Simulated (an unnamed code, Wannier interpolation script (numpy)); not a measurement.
# MnPd: cost and accuracy of the Hall conductivities

Aim: repeat the whole chain for MnPd with tighter settings, and see what each step buys.

Method: PBE, plane waves, spinors with spin–orbit coupling; Wannier interpolation on the unnamed code's states.

Report form: the programs' logs are mostly left out.

## Step 1: Set-up

The structure is tetragonal, space group P4/mmm (No. 123). Conventional cell: a = 2.877 Å, b = 2.877 Å, c = 3.585 Å, α = 90.00°, β = 90.00°, γ = 90.00°. Nearest to Mn lie 8 Pd at 2.71 Å and 4 Mn at 2.88 Å. Pd has 8 Mn at 2.71 Å and 4 Pd at 2.88 Å nearest. Farther neighbours are not listed.

The cell is taken from the Crystallography Open Database. 

## Step 2: Self-consistent run, the unnamed code

Without spin–orbit coupling the anomalous Hall conductivity of a collinear magnet vanishes, so the run uses two-component states. It also sets the energy scale for the windows of the Wannier step. With the coupling on, the direction of the moments lowers the symmetry and decides which components may be finite. A path through the zone is solved too, as a test for the model.

Starting order: parallel moments, majority spin along (0.00, 0.00, 1.00).

The input, input.yaml:

```yaml
crystal:
  lattice:
    - [2.877, 0.0, 0.0]
    - [0.0, 2.877, 0.0]
    - [0.0, 0.0, 3.585]
  atoms:
    - { symbol: Mn, position: [0.0, 0.0, 0.0], spin: 3.5, spin_axis: [0.0, 0.0, 1.0] }
    - { symbol: Pd, position: [0.5, 0.5, 0.5] }
kpoints:
  mp_grid: { grid: [6, 6, 5] }
  band_path:
    path:
      - [0.0, 0.0, 0.0]
      - [0.0, 0.5, 0.0]
      - [0.5, 0.5, 0.0]
      - [0.0, 0.0, 0.0]
      - [0.0, 0.0, 0.5]
      - [0.0, 0.5, 0.5]
    npoints: 15
scf:
  occupations: { method: fermi_dirac, width: 0.05 }
  n_extra_bands: 21
  max_iter: 120
hamiltonian:
  xc: pbe
  pseudopotentials: { kind: nc_fr }
magnetization:
  noncollinear: true
  spin_orbit: true
basis:
  ecutwfc: 910.0
output:
  write_bands: true
  eigenvalues: true
checkpoint:
  write: ck
```

On the command line:

```
> dft run input.yaml --threads 2 --pin off --max-ram 5120MiB --backend cpu --events-out ev --progress --plain --runs-dir out
```

Elapsed: 43 s, on 2 threads of Arm Neoverse V2, shared host; peak memory 0.56 GiB; 86 s of CPU time.

This step gave:

| Quantity | Value |
| --- | --- |
| Fermi energy | 17.53 eV |
| magnetization | 4.280 μB |

The run ends ferromagnetic, in the typed pattern.

The cutoff lies under the one recommended for these potentials, to save time; total energies need not be converged at it.

## Step 3: Overlaps and projections

Hall sums need up to millions of k-points, far too many to solve directly. Wannier functions carry the Hamiltonian from a coarse mesh to any point. States in the frozen window are kept exactly on the mesh, and the wide outer window gives the s and p orbitals states to project on.

Trial orbitals: Mn 4s, Mn 4p, Mn 3d, Pd 5s, Pd 5p and Pd 4d (36 spinor functions). The windows are counted from the Fermi energy of the run before: outer to 41.2 eV above it, frozen to 2.0 eV.

input.yaml, the sections that differ from step 2:

```yaml
kpoints:
  mp_grid: { grid: [6, 6, 5] }
checkpoint:
  read: ck
  post_process_only: true
output:
  wannier:
    kmesh: [4, 4, 3]
    projections:
      - { species: Mn, l: s, shell: 4 }
      - { species: Mn, l: p, shell: 4 }
      - { species: Mn, l: d, shell: 3 }
      - { species: Pd, l: s, shell: 5 }
      - { species: Pd, l: p, shell: 5 }
      - { species: Pd, l: d, shell: 4 }
    seedname: w
    disentanglement:
      window: [9.37, 58.74]
      frozen_window: [9.37, 19.53]
      conv_tol: 1.0e-07
      mix: 0.5
    minimise: true
    conv_tol: 1.0e-05
    max_iter: 1500
    write_tb: true
    ahc: { kmesh: [16, 16, 12], sigma_tolerance_s_per_cm: 10.0 }
# crystal, scf, hamiltonian, magnetization, basis: as in step 2
```

Elapsed: 92 s, on 2 threads; peak memory 0.5 GiB; 3 min of CPU time.

Read from the output:

```yaml
gauge_invariant_spread: 23.95 Å²
total_spread: 29.91 Å²
line_searches_of_the_spread: 40
subspace_iterations: 137
mean_miss_of_frozen_states_between_mesh_points: 0.006217 eV
```

The run warns that some states missed the solver's threshold; the test on the path below shows whether that reached the model.

## Step 4: Berry-phase sums

The Berry curvature peaks sharply where spin–orbit coupling splits states near the Fermi energy, so the sum is repeated on finer meshes, and a temperature smooths the occupation step.

A script picks the subspace from the projections, lowers the spread by a short descent, and takes spin and orbital operators from the orthonormalised projections. Pairs of states closer than 0.02 eV are damped in the spin and orbital sums (the key broadening serves the optics alone). Meshes are rounded to multiples of the Wannier mesh, and the results are averaged over the point group, which imposes its zeros and equalities. The tops of the windows are set anew from the energies on the Wannier mesh. The key l_leaves_out drops the listed p shells from the orbital operator. Vectors are given as (σ_yz, σ_zx, σ_xy). The axis is that of the majority spin, which the programs print as a positive magnetization (up less down electrons); the magnetic moment of electrons points against their spin, so papers that count along it give the other sign.

The input, berry.in:

```
seed = w
model = projections
fermi_energy = 17.53361
temperature = 100
threads = 2
electrons = 17
moments = 0.000 -0.000 3.616  0.000 0.000 0.351
meshes = 16 16 12  36 36 27  56 56 42
reduce_mesh = true
outer_window = 9.37 56.67
frozen_window = 9.37 19.53
subspace_iterations = 15
spread_steps = 150
start = atomic
l_leaves_out = 2 5  # p shells of the metals
broadening = 0.05
plane = -0.5 -0.5 -0.0  1 0 0  0 1 0
plane_points = 61
node_window = 0.2
node_mesh = 14
tight_binding_limit = true
bands_file = bands.tsv
path = 0 0 0  0 0.5 0  0.5 0.5 0  0 0 0  0 0 0.5  0 0.5 0.5
check_window = 1.5
```

On the command line:

```
> python berry.py berry.in
```

It took 51 s on 2 threads; peak memory 0.29 GiB.

Counting electrons on the dense mesh moves the Fermi energy by -43 meV from the typed one; the mesh and smearing of the self-consistent run and the miss of the model all enter. All sums of the script use the moved value.

The model follows the run's bands within 1.5 eV of the Fermi energy to 26 meV r.m.s. and 198 meV at worst, inside the 50 and 400 meV that were set as limits.

On the meshes from coarse to fine the Hall conductivity along the spin axis at 100 K reads -144, 233 and -243 S/cm. The last step changes it by about 196 %, so the sum is not converged.

On the meshes from coarse to fine the spin Hall component z:xy at 100 K reads 48, -95 and 26 (hbar/e) S/cm. The value is small, and the last step changes it by about 120.

T = 100 K, mesh [56, 56, 42]. Table of anomalous Hall conductivity, xy by shift of the Fermi energy, zero at the neutral filling:

shift of the Fermi energy (eV), anomalous Hall conductivity, xy (S/cm) and a bar from the least value:
```
    -1.50       -860 #################
    -1.35      -2269 ####
    -1.20      -2765 
    -1.05      -1470 ############
    -0.95      -1110 ###############
    -0.80      -1043 ################
    -0.65       -270 #######################
    -0.50       -258 #######################
    -0.35       -311 ######################
    -0.20       -265 #######################
    -0.05       -378 ######################
     0.00       -244 #######################
     0.05       -292 ######################
     0.20       -220 #######################
     0.35       -394 ######################
     0.50       -629 ###################
     0.65       -486 #####################
     0.80        540 ##############################
     0.95        -58 #########################
     1.05       -504 #####################
     1.20        -75 ########################
     1.35       -124 ########################
     1.50       -544 ####################
```

T = 100 K, mesh [56, 56, 42]. The spin Hall conductivity, z:xy by shift of the Fermi energy, zero at the neutral filling:

```
shift of the Fermi energy (eV)  spin Hall conductivity, z:xy ((hbar/e) S/cm)
                         -1.50                                           512
                         -1.40                                           711
                         -1.30                                          1146
                         -1.20                                          1027
                         -1.10                                           850
                         -1.00                                           925
                         -0.90                                           812
                         -0.80                                           687
                         -0.65                                           316
                         -0.55                                           191
                         -0.45                                           142
                         -0.35                                          99.9
                         -0.25                                          84.8
                         -0.15                                          73.7
                         -0.05                                          22.8
                          0.00                                          25.5
                          0.05                                          36.1
                          0.15                                          26.3
                          0.25                                         -39.8
                          0.35                                          24.1
                          0.45                                          26.4
                          0.55                                           120
                          0.65                                         -33.3
                          0.80                                           412
                          0.90                                           387
                          1.00                                           146
                          1.10                                           101
                          1.20                                            -8
                          1.30                                           1.5
                          1.40                                           7.5
                          1.50                                          25.5
```

## Step 5: The state with spin–orbit coupling, the unnamed code

The chain is run anew with the cutoff, the self-consistent mesh, the Wannier mesh and the top of the frozen window raised together, so their effects aren't told apart.

Starting order: parallel moments, majority spin along (0.00, 0.00, 1.00).

input.yaml, the sections that differ from step 3:

```yaml
kpoints:
  mp_grid: { grid: [7, 7, 6] }
  band_path:
    path:
      - [0.0, 0.0, 0.0]
      - [0.0, 0.5, 0.0]
      - [0.5, 0.5, 0.0]
      - [0.0, 0.0, 0.0]
      - [0.0, 0.0, 0.5]
      - [0.0, 0.5, 0.5]
    npoints: 15
basis:
  ecutwfc: 1040.0
output:
  write_bands: true
  eigenvalues: true
checkpoint:
  write: ck
# crystal, scf, hamiltonian, magnetization: as in step 3
```

On the command line:

```
> dft run input.yaml --threads 2 --pin off --max-ram 5120MiB --backend cpu --events-out ev --progress --plain --runs-dir out
```

Wall time 54 s (2 threads); peak memory 0.65 GiB; 1.8 min of CPU time.

This step gave:

```
Fermi energy  : 17.51 eV
magnetization : 4.390 μB
```

The run ends ferromagnetic, in the typed pattern.

Against the run before, the free energy moves by -300 meV an atom.

## Step 6: Overlaps and projections

The Wannier step is made anew for this run.

Trial orbitals: Mn 4s, Mn 4p, Mn 3d, Pd 5s, Pd 5p and Pd 4d (36 spinor functions). The windows are counted from the Fermi energy of the run before: outer to 41.2 eV above it, frozen to 3.0 eV.

input.yaml, the sections that differ from step 5:

```yaml
kpoints:
  mp_grid: { grid: [7, 7, 6] }
checkpoint:
  read: ck
  post_process_only: true
output:
  wannier:
    kmesh: [5, 5, 4]
    projections:
      - { species: Mn, l: s, shell: 4 }
      - { species: Mn, l: p, shell: 4 }
      - { species: Mn, l: d, shell: 3 }
      - { species: Pd, l: s, shell: 5 }
      - { species: Pd, l: p, shell: 5 }
      - { species: Pd, l: d, shell: 4 }
    seedname: w
    disentanglement:
      window: [9.36, 58.71]
      frozen_window: [9.36, 20.51]
      conv_tol: 1.0e-07
      mix: 0.5
    minimise: true
    conv_tol: 1.0e-05
    max_iter: 1500
    write_tb: true
    ahc: { kmesh: [15, 15, 12], sigma_tolerance_s_per_cm: 25.0 }
# crystal, scf, hamiltonian, magnetization, basis: as in step 5
```

Elapsed: 2.7 min, on 2 threads; peak memory 1.4 GiB.

Read from the output:

* gauge-invariant spread: 24.88 Å²
* total spread: 31.21 Å²
* line searches of the spread: 44
* subspace iterations: 165
* mean miss of frozen states between mesh points: 0.004667 eV

The run warns that some states missed the solver's threshold; the test on the path below shows whether that reached the model.

## Step 7: Berry-phase sums

The script again builds its own model from the overlaps and sums it.

The input, berry.in:

```
seed = w
model = projections
fermi_energy = 17.50622
temperature = 100
threads = 2
electrons = 17
moments = 0.000 0.000 3.690  -0.000 0.000 0.365
meshes = 15 15 12  35 35 28  55 55 44
reduce_mesh = true
outer_window = 9.36 57.70
frozen_window = 9.36 20.51
subspace_iterations = 15
spread_steps = 150
start = atomic
broadening = 0.1
plane = -0.0 -0.5 -0.5  0 1 0  0 0 1
plane_points = 61
node_window = 0.2
node_mesh = 14
tight_binding_limit = true
bands_file = bands.tsv
path = 0 0 0  0 0.5 0  0.5 0.5 0  0 0 0  0 0 0.5  0 0.5 0.5
check_window = 1.5
```

On the command line:

```
> python berry.py berry.in
```

Elapsed: 54 s, on 2 threads; peak memory 0.43 GiB.

The model follows the run's bands within 1.5 eV of the Fermi energy to 17 meV r.m.s. and 147 meV at worst, inside the 50 and 400 meV that were set as limits.

On the meshes from coarse to fine the Hall conductivity along the spin axis at 100 K reads -500, -353 and -350 S/cm. The last step changes it by under 1 %.

On the meshes from coarse to fine the spin Hall component z:xy at 100 K reads 22, 10 and 22 (hbar/e) S/cm. The value is small, and the last step changes it by about 12.

## Step 8: Self-consistent run, the unnamed code

Starting order: parallel moments, majority spin along (0.00, 0.00, 1.00).

input.yaml, the sections that differ from step 6:

```yaml
kpoints:
  mp_grid: { grid: [9, 9, 8] }
  band_path:
    path:
      - [0.0, 0.0, 0.0]
      - [0.0, 0.5, 0.0]
      - [0.5, 0.5, 0.0]
      - [0.0, 0.0, 0.0]
      - [0.0, 0.0, 0.5]
      - [0.0, 0.5, 0.5]
    npoints: 15
basis:
  ecutwfc: 1310.0
output:
  write_bands: true
  eigenvalues: true
checkpoint:
  write: ck
# crystal, scf, hamiltonian, magnetization: as in step 6
```

On the command line:

```
> dft run input.yaml --threads 2 --pin off --max-ram 5120MiB --backend cpu --events-out ev --progress --plain --runs-dir out
```

Elapsed: 2 min, on 2 threads; peak memory 1 GiB; 3.9 min of CPU time.

Read from the output:

```
Fermi energy  : 17.42 eV
magnetization : 4.400 μB
```

The run ends ferromagnetic, in the typed pattern.

Against the run before, the free energy moves by -46 meV an atom.

## Step 9: Wannier functions

Trial orbitals: Mn 4s, Mn 4p, Mn 3d, Pd 5s, Pd 5p and Pd 4d (36 spinor functions). The windows are counted from the Fermi energy of the run before: outer to 41.2 eV above it, frozen to 4.0 eV.

input.yaml, the sections that differ from step 8:

```yaml
kpoints:
  mp_grid: { grid: [9, 9, 8] }
checkpoint:
  read: ck
  post_process_only: true
output:
  wannier:
    kmesh: [6, 6, 5]
    projections:
      - { species: Mn, l: s, shell: 4 }
      - { species: Mn, l: p, shell: 4 }
      - { species: Mn, l: d, shell: 3 }
      - { species: Pd, l: s, shell: 5 }
      - { species: Pd, l: p, shell: 5 }
      - { species: Pd, l: d, shell: 4 }
    seedname: w
    disentanglement:
      window: [9.36, 58.63]
      frozen_window: [9.36, 21.42]
      conv_tol: 1.0e-07
      mix: 1.0
    minimise: true
    conv_tol: 1.0e-05
    max_iter: 1500
    write_tb: true
    ahc: { kmesh: [18, 18, 15], sigma_tolerance_s_per_cm: 50.0 }
# crystal, scf, hamiltonian, magnetization, basis: as in step 8
```

It took 5.2 min on 2 threads; peak memory 3 GiB.

Numbers from this step:

```yaml
gauge_invariant_spread: 25.77 Å²
total_spread: 32.36 Å²
line_searches_of_the_spread: 71
subspace_iterations: 129
mean_miss_of_frozen_states_between_mesh_points: 0.003058 eV
```

The run warns that some states missed the solver's threshold; the test on the path below shows whether that reached the model.

## Step 10: Interpolation on dense meshes

The input, berry.in:

```
seed = w
model = projections
fermi_energy = 17.42413
temperature = 100
threads = 2
electrons = 17
moments = -0.000 -0.000 3.695  -0.000 0.000 0.369
meshes = 18 18 15  36 36 30  54 54 45
reduce_mesh = true
outer_window = 9.36 57.89
frozen_window = 9.36 21.42
subspace_iterations = 15
spread_steps = 150
start = atomic
broadening = 0.2
plane = -0.0 -0.5 -0.5  0 1 0  0 0 1
plane_points = 61
node_window = 0.2
node_mesh = 14
tight_binding_limit = true
bands_file = bands.tsv
path = 0 0 0  0 0.5 0  0.5 0.5 0  0 0 0  0 0 0.5  0 0.5 0.5
check_window = 1.5
```

On the command line:

```
> python berry.py berry.in
```

The job ended after 74 s (2 threads; peak memory 0.66 GiB; 2 min of CPU time).

Counting electrons on the dense mesh moves the Fermi energy by +88 meV from the typed one; the mesh and smearing of the self-consistent run and the miss of the model all enter. All sums of the script use the moved value.

The model follows the run's bands within 1.5 eV of the Fermi energy to 5.3 meV r.m.s. and 35 meV at worst, inside the 50 and 400 meV that were set as limits.

On the meshes from coarse to fine the Hall conductivity along the spin axis at 100 K reads -162, -288 and -337 S/cm. The last step changes it by about 15 %, so the sum is not converged.

On the meshes from coarse to fine the spin Hall component z:xy at 100 K reads -16, -4 and 32 (hbar/e) S/cm. The last step changes it by about 114 %, so the sum is not converged.

(Continued in part 2 of 2.)

[Logs and program files are shortened in this print: banners, set-up blocks, solver, clock and traceback lines can be left out without a mark of their own.]

[Logs are printed without paths, hosts, clocks, repeated set-up lines and the standing remarks that a program may print on its own settings, such as how far it seeks lower states.]

[Hosts, paths, dates, database ids (printed as entryN), source tags and the programs' standing remarks are cut or masked in the printed files.]

[Where a cell is said to come from a database of computed structures, the database is the Materials Project.]

[Lattice constants of own cells that a recipe calls measured were typed without a cited source.]
